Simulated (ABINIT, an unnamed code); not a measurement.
# A GW chain in ABINIT: KF (Pm-3m), part 3 of 3

How does a plane-wave GW calculation on KF (Pm-3m) run from the first input to the gap?

ABINIT 10.8.3.22 (patched build); LDA and many-body steps on it, plane waves. Known limits of the many-body steps: not at the basis limit; coarse k mesh.

So far. Step 4 (Empty states on the mesh, 4×4×4 mesh, 35 bands): On this mesh the gap is 5.937 eV. Step 5 (Screening, 4×4×4 mesh, 31 bands, screening to 98 eV): Local fields lower ε∞ by 8 %. On a Γ-centred mesh this coarse the value itself is usually too large, while a short band sum pulls it down.

**6. Self-energy, 4×4×4 mesh, 31 bands, screening to 98 eV**

The self-energy is evaluated for the states that the input lists, and the levels follow from it, in one-shot runs by the linearised quasiparticle equation.

This step: G0W0 on LDA, plane waves, norm-conserving pseudopotentials.

The input, run.abi:

```
acell 3*1.0 Angstrom
rprim 
  3.258955000000 0.000000000000 0.000000000000
  0.000000000000 3.258955000000 0.000000000000
  0.000000000000 0.000000000000 3.258955000000
ntypat 2
znucl 19 9
natom 2
typat 1 2
xred 
  0.000000000000 0.000000000000 0.000000000000
  0.500000000000 0.500000000000 0.500000000000
pp_dirpath "pseudos"
pseudos "K.upf, F.upf"
ecut 36
ngkpt 4 4 4
nshiftk 1
shiftk 0 0 0
kptopt 1
chksymbreak 0
istwfk *1
occopt 1
irdwfk 1
optdriver 4
nband 31
gwcalctyp 0
ecutsigx 36
symsigma 1
nkptgw 2
kptgw 
  0.5000000000 0.5000000000 0.0000000000
  0.0000000000 0.0000000000 0.0000000000
bdgw 
  6 10
  6 11
ecuteps 3.6
irdscr 1
ppmodel 1
indata_prefix "in"
outdata_prefix "out"
tmpdata_prefix "tmp"
```

Run with:

```sh
$ abinit run.abi > log
```

Numbers of over 12 decimals in the logs are rounded to 6 here.

What it wrote:

```text
.Version 10.8.3.22 of ABINIT. v10.8.2 released Aug 2026.

 Symmetries : space group Pm -3 m (#221); Bravais cP (primitive cubic)
[... echo of the input left out ...]
== DATASET  1 ==================================================================
-   mpi_nproc: 1, omp_nthreads: -1 (-1 if OMP is not activated)

--- !DatasetInfo
iteration_state: {dtset: 1, }
dimensions: {natom: 2, nkpt: 10, mband: 31, nsppol: 1, nspinor: 1, nspden: 1, mpw: 2469, }
cutoff_energies: {ecut:  36.0, pawecutdg:  -1.0, }
electrons: {nelect:   1.60000000E+01, charge:   0.00000000E+00, occopt:   1.00000000E+00, tsmear:   1.00000000E-02, }

 SIGMA: Calculation of the GW corrections

 Based on a program developped by R.W. Godby, V. Olevano, G. Onida, and L. Reining.
 Incorporated in ABINIT by V. Olevano, G.-M. Rignanese, and M. Torrent.
.Using double precision arithmetic ; gwpc =  8

[... cell and pseudopotentials left out ...]
--------------------------------------------------------------------------------

 ==== K-mesh for the wavefunctions ====
 Number of points in the irreducible wedge :    10
[... list of points left out ...]
 Together with 48 symmetry operations and time-reversal symmetry
 yields    64 points in the full Brillouin Zone.

 ==== Q-mesh for screening function ====
 Number of points in the irreducible wedge :    10
[... list of points left out ...]
 Together with 48 symmetry operations and time-reversal symmetry
 yields    64 points in the full Brillouin Zone.

 vcoul_init : cutoff-mode = AUXILIARY_FUNCTION
 q-points for optical limit:   1
     1)      0.000010    0.000020    0.000030
 setmesh: FFT mesh size selected  =    36x   36x   36
          total number of points  =        46656

 Number of electrons calculated from density =   16.0000; Expected =   16.0000
 average of density, n =  0.068500
 r_s =    1.5161
 omega_plasma =   25.2464 [eV]

 === KS Band Gaps ===
  >>>> For spin  1
   Minimum direct gap =   5.9874 [eV], located at k-point      :   0.0000  0.0000  0.0000
   Fundamental gap    =   5.9367 [eV], Top of valence bands at :   0.5000  0.5000  0.0000
                                       Bottom of conduction at :   0.0000  0.0000  0.0000
 SIGMA fundamental parameters:
 PLASMON POLE MODEL  1
 number of plane-waves for SigmaX                 2469
 number of plane-waves for SigmaC and W             81
 number of plane-waves for wavefunctions          2469
 number of bands                                    31
 number of independent spin polarizations            1
 number of spinorial components                      1
 number of k-points in IBZ                          10
 number of q-points in IBZ                          10
 number of symmetry operations                      48
 number of k-points in BZ                           64
 number of q-points in BZ                           64
 number of frequencies for dSigma/dE                 9
 frequency step for dSigma/dE [eV]                0.25
 number of omega for Sigma on real axis              0
 max omega for Sigma on real axis  [eV]           0.00
 zcut for avoiding poles [eV]                     0.10

 EPSILON^-1 parameters (SCR file):
 dimension of the eps^-1 matrix on file             81
 dimension of the eps^-1 matrix used                81
 number of plane-waves for wavefunctions          2469
 number of bands                                    31
 number of q-points in IBZ                          10
 number of frequencies                               2
 number of real frequencies                          1
 number of imag frequencies                          1

 matrix elements of self-energy operator (all in [eV])

 Perturbative Calculation

--- !SelfEnergy_ee
iteration_state: {dtset: 1, }
kpoint     : [   0.500,    0.500,    0.000, ]
spin       : 1
KS_gap     :    8.292
QP_gap     :   13.208
Delta_QP_KS:    4.915
data: !SigmaeeData |
     Band     E0 <VxcDFT>   SigX SigC(E0)      Z dSigC/dE  Sig(E)    E-E0       E
        6   0.146 -20.671 -28.402   5.014   0.809  -0.236 -22.869  -2.199  -2.053
        7   0.146 -20.671 -28.402   5.014   0.809  -0.236 -22.869  -2.199  -2.053
        8   0.768 -21.873 -29.688   5.250   0.806  -0.240 -23.941  -2.069  -1.301
        9   9.060 -11.169  -5.336  -2.632   0.889  -0.125  -8.323   2.847  11.907
       10   9.526 -10.662  -4.631  -2.802   0.889  -0.125  -7.792   2.870  12.397

--- !SelfEnergy_ee
iteration_state: {dtset: 1, }
kpoint     : [   0.000,    0.000,    0.000, ]
spin       : 1
KS_gap     :    5.987
QP_gap     :   10.089
Delta_QP_KS:    4.102
data: !SigmaeeData |
     Band     E0 <VxcDFT>   SigX SigC(E0)      Z dSigC/dE  Sig(E)    E-E0       E
        6   0.717 -21.747 -29.513   5.193   0.807  -0.239 -23.825  -2.077  -1.360
        7   0.717 -21.747 -29.513   5.193   0.807  -0.239 -23.825  -2.077  -1.360
        8   0.717 -21.747 -29.513   5.193   0.807  -0.239 -23.825  -2.077  -1.360
        9   6.705 -10.046  -4.987  -2.785   0.890  -0.123  -8.021   2.024   8.729
       10   8.882 -10.760  -4.750  -2.674   0.890  -0.124  -7.791   2.968  11.851
       11   8.882 -10.760  -4.750  -2.674   0.890  -0.124  -7.791   2.968  11.851

== END DATASET(S) ==============================================================
================================================================================

 -outvars: echo values of variables after computation  --------
           etotal      0.0000000000E+00
            nband          31
             nkpt          10
          spgroup         221
 [... the other variables as echoed above ...]

 Calculation completed.
```

Numbers from this step:

| Quantity | Value |
| --- | --- |
| G0W0 gap on the points computed | 10.03 eV |
| starting gap on the mesh | 5.937 eV |
| k of the valence top | 0.5, 0.5, 0 |
| k of the conduction bottom | 0, 0, 0 |
| Z at the valence top | 0.806 |
| Z at the conduction bottom | 0.89 |
| least direct G0W0 gap on the computed points | 10.09 eV |

The gap on the mesh goes from 5.94 eV to 10.03 eV, a correction of +4.09 eV.

Limits: finite bands, cutoff and mesh; coarse k mesh. v1 is the top filled band, c1 the lowest empty one. Levels before and after the correction, in eV, zero at the valence-band top of each column:

```
           conduction bottom  valence top
Kohn-Sham               5.94         0.00
     G0W0              10.03         0.00
```

```
                       level  energy (eV)
Kohn-Sham  (0.5 0.5 0) v3-v2       -0.622
Kohn-Sham     (0.5 0.5 0) v1        0.000
Kohn-Sham     (0.5 0.5 0) c1        8.292
Kohn-Sham     (0.5 0.5 0) c2        8.758
Kohn-Sham            Γ v3-v1       -0.051
Kohn-Sham               Γ c1        5.937
Kohn-Sham            Γ c2-c3        8.114
     G0W0  (0.5 0.5 0) v3-v2       -0.752
     G0W0     (0.5 0.5 0) v1        0.000
     G0W0     (0.5 0.5 0) c1       13.208
     G0W0     (0.5 0.5 0) c2       13.698
     G0W0            Γ v3-v1       -0.059
     G0W0               Γ c1       10.030
     G0W0            Γ c2-c3       13.152
```

**8. Results**

| Property | Result |
| --- | --- |
| LDA gap | 5.94 eV, indirect |
| G0W0 gap on the mesh | 10.03 eV |
| GW settings | 4×4×4 mesh, 31 bands, screening to 98 eV, Godby-Needs plasmon pole |
| known limits | not at the basis limit; coarse k mesh |

G0W0 moves the gap on the mesh from 5.94 eV to 10.03 eV (+4.09 eV), with Z of 0.81 and 0.89 at the edges. Local fields lower the RPA ε∞ on this mesh from 2.29 to 2.09; a Γ-centred mesh this coarse tends to raise both, most where the direct gap is narrow, while a short band sum lowers them. Only 2 of the mesh's irreducible points were corrected, so a valley elsewhere could overtake. Bands and cutoff are finite, so the gap is not at the basis limit. The miss can reach some tenths of an eV and take either sign; the mesh is an error of its own. In the G0W0 run levels were corrected at 2 k points alone, so a gap called «on the mesh» is the least over those, and an edge elsewhere would be missed. The 4×4×4 mesh is coarse for this cell, which bears on the long-range parts of exchange and screening.

[Paths, hosts, dates, memory and timing lines, banners, echoed tables and standing remarks are left out of the program output.]

[Logs are printed without paths, hosts, clocks, repeated set-up lines and the standing remarks that a program may print on its own settings, such as how far it seeks lower states.]

[Runs of the session that timed out or met a known fault of the program may be left out.]

[Hosts, paths, dates, database ids (printed as entryN), source tags and the programs' standing remarks are cut or masked in the printed files.]

[G0W0 gaps are taken among the corrected bands and points alone; a level outside them can change the order at an edge.]

[Where the unnamed code stands beside ABINIT at settings called matched, ABINIT's density can come from a denser mesh and the files from another edition; pairs whose starting gaps differed by over 0.03 eV were left out, so agreement reads better than it is.]
